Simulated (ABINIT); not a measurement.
Planning a run of ABINIT 10.8.3 on KBr (Pm-3m). The input:

```
acell 3*1.0 Angstrom
rprim 
  4.043499000000 0.000000000000 0.000000000000
  0.000000000000 4.043499000000 0.000000000000
  0.000000000000 0.000000000000 4.043499000000
ntypat 2
znucl 19 35
natom 2
typat 1 2
xred 
  0.000000000000 0.000000000000 0.000000000000
  0.500000000000 0.500000000000 0.500000000000
pp_dirpath "pseudos"
pseudos "K.upf, Br.upf"
ecut 32
ngkpt 2 2 2
nshiftk 1
shiftk 0 0 0
kptopt 1
chksymbreak 0
irdden 1
istwfk *1
nband 123
prtvol 0
optdriver 6
gwr_task "HDIAGO"
paral_kgb 0
occopt 1
indata_prefix "in"
outdata_prefix "out"
tmpdata_prefix "tmp"
```

```sh
OMP_NUM_THREADS=1 mpirun -n 4 abinit run.abi > log
```

Q: Estimate wall time and host memory on 4 MPI ranks of Arm Neoverse V2, shared host.

It took 35 s; on shared hardware allow 18 s to 70 s. Peak host memory was 3.4 GiB.

[Paths, hosts, dates, memory and timing lines, banners, echoed tables and standing remarks are left out of the program output.]

[Logs are printed without paths, hosts, clocks, repeated set-up lines and the standing remarks that a program may print on its own settings, such as how far it seeks lower states.]

[Runs of the session that timed out or met a known fault of the program may be left out.]

[Hosts, paths, dates, database ids (printed as entryN), source tags and the programs' standing remarks are cut or masked in the printed files.]

[G0W0 gaps are taken among the corrected bands and points alone; a level outside them can change the order at an edge.]

[Where the unnamed code stands beside ABINIT at settings called matched, ABINIT's density can come from a denser mesh and the files from another edition; pairs whose starting gaps differed by over 0.03 eV were left out, so agreement reads better than it is.]
